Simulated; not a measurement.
Records of electronic-structure calculations. Some values are withheld and marked by numbers in brackets.

```cif
data_li2o
_symmetry_space_group_name_H-M 'Fm-3m'
_symmetry_Int_Tables_number 225
_cell_length_a 4.5708
_cell_length_b 4.5708
_cell_length_c 4.5708
_cell_angle_alpha 90.000
_cell_angle_beta 90.000
_cell_angle_gamma 90.000
_cell_volume 95.49
loop_
_atom_site_label
_atom_site_type_symbol
_atom_site_symmetry_multiplicity
_atom_site_Wyckoff_symbol
_atom_site_fract_x
_atom_site_fract_y
_atom_site_fract_z
_atom_site_occupancy
Li1 Li 8 c 0.25000 0.75000 0.75000 1
O1 O 4 a 0.00000 0.00000 0.00000 1
_calc_subject 'Li2O (Fm-3m): from the cell to its phonons'
_calc_method 'DFT r2SCAN, scalar-relativistic, plane waves, PAW; PAW set soft_1'
_calc_program 'unnamed code'
_calc_settings_of_one_run 'cutoff 500 eV, 8×8×8 k-mesh, 4×4×4 q-mesh, fixed occupations, PAW set soft 1'
_calc_cost '4 runs, 2.9 min in all on 4 threads of Arm Neoverse V1, shared host (the runs of this entry)'
_calc_notes 'The program’s warnings: phonon interpolation lacks quadrupole term. The program warns that the interpolation holds no quadrupole term, so branches close to Γ can be off in this crystal. These are harmonic frequencies at zero temperature: anharmonic shifts, linewidths and thermal expansion are left out.'
_calc_space_group_after_relaxation_within_0p01_a 'Fm-3m'
_calc_volume_per_atom '7.96 Å³'
_calc_gap_on_the_k_mesh '5.77 eV'
_calc_highest_optical_mode_at_the_zone_centre_no_lo_to_term '[1]'
_calc_top_of_the_zone_centre_spectrum_with_the_field '735 cm⁻¹'
_calc_lowest_optical_zone_centre_mode '461 cm⁻¹'
_calc_mean_high_frequency_dielectric_constant '2.73'
_calc_mean_static_dielectric_constant '6.95'
_calc_largest_born_charge_third_of_the_trace '-1.80 e'
_calc_lowest_mode_on_the_q_mesh_acoustic_modes_at_gamma_apart '188 cm⁻¹'
_calc_highest_frequency_on_the_path_or_at_a_solved_wavevector '746 cm⁻¹'
_calc_zero_point_energy_per_atom '83.0 meV'
_calc_heat_capacity_at_300_k '17.2 J/(mol atoms K)'
_calc_vibrational_entropy_at_300_k '11.9 J/(mol atoms K)'
_calc_debye_temperature_second_moment '869 K'
_calc_imaginary_modes_on_the_4x4x4_q_mesh 'none'
```

Q: Give the missing entries.

[1] highest optical mode at the zone centre (no LO-TO term) (Li2O (Fm-3m)): 547 cm⁻¹. Without the field, the optical modes at Γ span 461 to 547 cm⁻¹.

[Logs are printed without paths, hosts, clocks, repeated set-up lines and the standing remarks that a program may print on its own settings, such as how far it seeks lower states.]

[Hosts, paths, dates, database ids (printed as entryN), source tags and the programs' standing remarks are cut or masked in the printed files.]
